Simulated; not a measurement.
# Second-order optical response of InP

Aim: the second-order susceptibility of InP, which has no centre of inversion. The cell comes from an older database entry, whose edges can differ from later determinations, mostly by under a per cent.

Program: an electronic-structure code. Level of theory: DFT, PBE, plane-wave PAW, default files, scalar-relativistic, independent-particle optical response without local fields. Results are calculated unless marked as measured.

The database entry behind the starting cell differs from later determinations by our own check (0.1 to 0.3 % short, probably kX units), so it need not match the best structure at ambient conditions.

**1. Set-up**

Symmetry: F-43m, No. 216, cubic system. The conventional cell has a = 5.861 Å, b = 5.861 Å, c = 5.861 Å, α = 90.00°, β = 90.00°, γ = 90.00°. Nearest to In lie 4 P at 2.54 Å. Nearest to P lie 4 In at 2.54 Å. Farther neighbours are not listed.

**2. Ground state and bands**

The self-consistent density comes first; it also tells whether there is a gap, which decides the occupations and the need for a Drude term.

This step: DFT, PBE, plane-wave PAW, default files, scalar-relativistic, ground state.

File input.yaml:

```yaml
crystal:
  lattice:
    - [0.0, 2.9305, 2.9305]
    - [2.9305, 0.0, 2.9305]
    - [2.9305, 2.9305, 0.0]
  atoms:
    - { symbol: In, position: [0.0, 0.0, 0.0] }
    - { symbol: P, position: [0.75, 0.75, 0.75] }
kpoints:
  mp_grid: { grid: [7, 7, 7] }
  band_path:
    path:
      - [[0.0, 0.0, 0.0], [0.5, 0.0, 0.5], [0.5, 0.25, 0.75], [0.375, 0.375, 0.75], [0.0, 0.0, 0.0], [0.5, 0.5, 0.5], [0.625, 0.25, 0.625], [0.5, 0.25, 0.75], [0.5, 0.5, 0.5], [0.375, 0.375, 0.75]]
      - [[0.625, 0.25, 0.625], [0.5, 0.0, 0.5]]
    npoints: 7
scf:
  occupations: { method: fermi_dirac, width: 0.05 }
  n_extra_bands: 6
hamiltonian:
  xc: pbe
  pseudopotentials: { kind: paw }
output:
  forces: true
  stress: true
  populations: true
  write_bands: true
  write_density: true
  write_potential: true
  elf: true
  volumetric_format: npy
```

Launch:

```sh
$ dft run input.yaml --threads 4 --pin off --max-ram 8192MiB --backend cpu --events-out ev --progress --plain --runs-dir out
```

Numbers of over 12 decimals in the logs are rounded to 6 here.

The log of the run:

```text
[...]
Crystal: 2 atoms, lattice volume = 50.333 Å³
Basis set: ecut = 420 eV, 941 PW (Γ), exchange–correlation on 60×60×60 points (8 copies of the dense FFT grid, shifted against one another)
Bands: 15, of which v1, the nominal top of the filled ones, is band 9 counted from 1 (8 counted from 0)
[...]
Space group: F-43m (ITA 216), of the structure as read, at distance tolerance 3.7e-5 Å
k-points: 20 of 343 (time reversal used)
[...]
preconditioner: auto → none  [insulator: Δε(μ)=0.702 eV  Ē_g=16.274 eV  σ=0.050 eV  W_gap=1.00  n_scr=14 (ndim 8)  ℏωp=22.2 eV  f_vac=0.021  D(μ)=0.00/eV (n_scr^D=0)  ε∞_Penn≈2.9]
[...]
SCF 1 converged in 7 iterations: F = -6353.978114 eV  dr2 = 4.97e-10
[...]
SCF converged after 7 iterations
Free energy (F): -6353.978114 eV
[...]
Fermi energy:    7.384358 eV
[...]
```

It took 1.6 s on 4 threads of Arm Neoverse V2, shared host; peak memory 0.32 GiB; 4.4 s of CPU time.

Read-outs, printed or worked out from the files:

```
free energy                  : -6353.9781 eV
Fermi energy                 : 7.384 eV
gap by band count            : 0.7148 eV
electrons                    : 18
symmetry operations          : 24
pressure                     : 3.333 GPa
volume                       : 50.33 Å³
gap on the path              : 0.7148 eV
least direct gap on the path : 0.7148 eV
```

There is a gap, 0.71 eV on the path. The cell is left with a pressure of 3.3 GPa, as it stands unrelaxed at this level.

**3. Spectrum**

The spectrum is a sum over vertical transitions between filled and empty bands at the fixed density, so many empty bands are needed.

This step: DFT, PBE, plane-wave PAW, default files, scalar-relativistic, independent-particle optical response without local fields.

input.yaml, the sections that differ from step 2:

```yaml
kpoints:
  mp_grid: { grid: [7, 7, 7] }
scf:
  occupations: { method: fixed }
output:
  optics:
    e_range: [0, 20]
    de: 0.05
    sigma: 0.1
    nscf_kmesh: { grid: [10, 10, 10] }
    bands: { spectra_wanted_up_to: 20 }
# crystal, hamiltonian: as in step 2
```

The log of the run:

```text
[...]
Crystal: 2 atoms, lattice volume = 50.333 Å³
Basis set: ecut = 420 eV, 941 PW (Γ)
Bands: 13, of which v1, the nominal top of the filled ones, is band 9 counted from 1 (8 counted from 0)
Symmetry: 24 space group operations
[...]
k-points: 20 of 343 (time reversal used)
[...]
SCF iter   1: F=—  HF=-6353.980299 eV  |F-HF|=—  |Δ(HF+E_count)|=         —  Δρ=1.89e-3  dr2=3.77e-3  ethr=1.77e-3  ⟨swp⟩=5.1  Hψ=1380  notcnv=0  defer=35
[...]
SCF iter   8: F=-6353.978111 eV  HF=-6353.978111 eV  |F-HF|=4.55e-12  |Δ(HF+E_count)|=  4.51e-10  Δρ=1.68e-7  dr2=9.78e-12  ethr=1.00e-12  ⟨swp⟩=6.2  Hψ=1559  notcnv=0
SCF 1 converged in 8 iterations: F = -6353.978111 eV  dr2 = 9.78e-12
[...]
NSCF: frozen V_eff on 47 k-points
[...]
output.optics: what the bands over the 35 summed would add to eps1, eps2 and the energy-loss function is held between a lower and an upper bound (7 Lanczos steps). eps1, eps2 and their loss function (loss_summed_bands) are given on every row as the summed bands alone make them. Along an axis, on a row where the two bounds hold the loss function to about 1 % of the greater of itself and 0.5 % of |1/eps|, its cell (loss_completed) is given, with the completed eps1 and eps2 that it is formed of (a cell that is left empty reads nan in the table and null in the record). The two bounds hold it so along every axis on all 401 rows up to 20.000 eV. [rest of the remark cut]
SCF converged after 8 iterations
Free energy (F): -6353.978111 eV
[...]
Internal energy: -6353.978111 eV  (E = F + TS)
E sigma→0 (E₀):  -6353.978111 eV
Fermi energy:    6.998129 eV
[...]
--- Band table (eV; the first three rows and the last of 20) ---
  k-point 0: bands = [... 5 lower, -4.5189, 6.9981, 6.9981, 6.9981, 7.7129, 11.0863, 11.0863, 11.0863]
  k-point 1: bands = [... 5 lower, -4.2869, 5.1858, 6.7632, 6.7632, 8.7348, 11.3313, 11.4321, 11.4321]
  k-point 2: bands = [... 5 lower, -3.6567, 3.0537, 6.3400, 6.3400, 8.7392, 11.8418, 11.8418, 12.7336]
  k-point 19: bands = [... 5 lower, -2.1352, 1.4362, 3.7492, 4.6444, 10.4256, 11.6957, 12.8855, 13.7816]
```

The job ended after 6.8 s (4 threads; peak memory 0.61 GiB).

Read-outs, printed or worked out from the files:

| Property | Result |
| --- | --- |
| electronic dielectric constant ε∞, mean over x, y and z (by symmetry where fewer were run) | 11.39 |
| absorption onset, first axis (α over 10⁴ cm⁻¹, or the direct gap if that lies higher) | 0.8193 eV |
| main peak of Im epsilon, first axis | 4.297 eV |
| centre of weight of the strongest loss peak in the window | 14.12 eV |
| photocurrent from vertical transitions in a film 500 nm thick on a perfect mirror (two passes), AM1.5G, no front reflection, all carriers collected | 54.08 mA/cm² |
| least direct gap on the mesh | 0.7148 eV |
| bands summed | 35 |
| spectra valid up to | 30.58 eV |
| program's estimate of the k-sum error in Im epsilon | 0.23 % |
| electrons in the f-sum | 12.80 |

The Im ε, any direction has structure finer than the step of the table below, so its rows give means over 0.5 eV, whole bins alone (the curve runs from 0 to 20 eV). Peaks (eV: height): 2.55: 12.6, 4.30: 32.4, 5.60: 12.7.

Im ε, any direction against photon energy; means over each step:

| photon energy (eV) | Im ε, any direction |
| --- | --- |
| 0.5 | 0.0683 |
| 1.0 | 1.26 |
| 1.5 | 2.01 |
| 2.0 | 3.30 |
| 2.5 | 10.1 |
| 3.0 | 10.0 |
| 3.5 | 8.61 |
| 4.0 | 17.9 |
| 4.5 | 21.3 |
| 5.0 | 11.0 |
| 5.5 | 10.5 |
| 6.0 | 8.17 |
| 6.5 | 5.27 |
| 7.0 | 3.76 |
| 7.5 | 2.98 |
| 8.0 | 2.39 |
| 8.5 | 2.06 |
| 9.0 | 1.44 |
| 9.5 | 1.36 |
| 10.0 | 1.13 |
| 10.5 | 0.823 |
| 11.0 | 0.621 |
| 11.5 | 0.559 |
| 12.0 | 0.467 |
| 12.5 | 0.450 |
| 13.0 | 0.406 |
| 13.5 | 0.270 |
| 14.0 | 0.217 |
| 14.5 | 0.215 |
| 15.0 | 0.175 |
| 15.5 | 0.166 |
| 16.0 | 0.235 |
| 16.5 | 0.298 |
| 17.0 | 0.321 |
| 17.5 | 0.250 |
| 18.0 | 0.222 |
| 18.5 | 0.388 |
| 19.0 | 0.356 |
| 19.5 | 0.397 |

**4. Second-order susceptibility**

The static χ(2) follows from first-order wave functions by the 2n+1 theorem, local fields included.

This step: DFT, PBE, plane-wave PAW, default files, scalar-relativistic, static second-order response by perturbation theory.

input.yaml, the sections that differ from step 3:

```yaml
dielectric:
  raman: true
# crystal, kpoints, scf, hamiltonian: as in step 3
# output: removed
```

The log of the run:

```text
[...]
Crystal: 2 atoms, lattice volume = 50.333 Å³
Basis set: ecut = 420 eV, 941 PW (Γ), exchange–correlation on 60×60×60 points (8 copies of the dense FFT grid, shifted against one another)
Bands: 13, of which v1, the nominal top of the filled ones, is band 9 counted from 1 (8 counted from 0)
[...]
k-points: 64 of 343 (irreducible under 4 space group operations, time reversal used)
[...]
SCF 1 converged in 8 iterations: F = -6353.978113 eV  dr2 = 5.79e-12
[...]
DFPT response loops at Γ: preconditioner auto → none (the input reference at scf.mixing.eps_inf says where Resta's filter doesn't serve); β = 0.50; Broyden in place of MSR1
[...]
Bands: 10, of which v1, the nominal top of the filled ones, is band 9 counted from 1 (8 counted from 0)
k-points: 110
[...]
SCF 1 converged in 6 iterations: F = -6353.980969 eV  dr2 = 7.51e-13
[...]
SCF converged after 8 iterations
Free energy (F): -6353.978113 eV
[...]
Fermi energy:    6.998130 eV
[...]
ε∞ (high-frequency dielectric tensor):
[...]
solved inside a basis spanned on kpoints, on 10×10×10 k-points transformed towards the longest dipole: ε∞ is read to err by 3.7e-2, Z* by 1.4e-2 e (field_mesh: kpoints solves on kpoints); Z* is corrected for what the basis lacks
[...]
```

Run time: 73 s. Hardware: 4 threads; peak memory 0.89 GiB.

Read-outs, printed or worked out from the files:

- largest chi(2) component at low energy: 214.3 pm/V

Static second-order susceptibility; symmetry ties some of these components together. Chi2, by row:

| component | χ(2) (pm/V) | d (pm/V) |
| --- | --- | --- |
| xyz | -214.3 | -107.1 |

**5. Outcome**

```
gap on the path                                                                                                                                     : 0.715 eV
least direct gap on the path                                                                                                                        : 0.715 eV
electronic dielectric constant ε∞, mean over x, y and z (by symmetry where fewer were run) (independent particles)                                  : 11.4
absorption onset, first axis (α over 10⁴ cm⁻¹, or the direct gap if that lies higher)                                                               : 0.819 eV
main peak of Im epsilon, first axis                                                                                                                 : 4.30 eV
centre of weight of the strongest loss peak in the window, first axis                                                                               : 14.1 eV
photocurrent from vertical transitions in a film 500 nm thick on a perfect mirror (two passes), AM1.5G, no front reflection, all carriers collected : 54.1 mA/cm²
largest chi(2) component at low energy (second-order susceptibility)                                                                                : 214 pm/V
```

What this shows: The largest component at low energy is 214 pm/V. In the base spectrum excitons and phonon-assisted transitions are missing, and so are local fields; PBE gaps are as a rule too small, which pulls the onset down and ε∞ up. In the base run ε includes the program's bounded estimate of what the bands above those summed add. Spin-orbit coupling is left out although heavy atoms are present.

[Logs are printed without paths, hosts, clocks, repeated set-up lines and the standing remarks that a program may print on its own settings, such as how far it seeks lower states.]

[Hosts, paths, dates, database ids (printed as entryN), source tags and the programs' standing remarks are cut or masked in the printed files.]
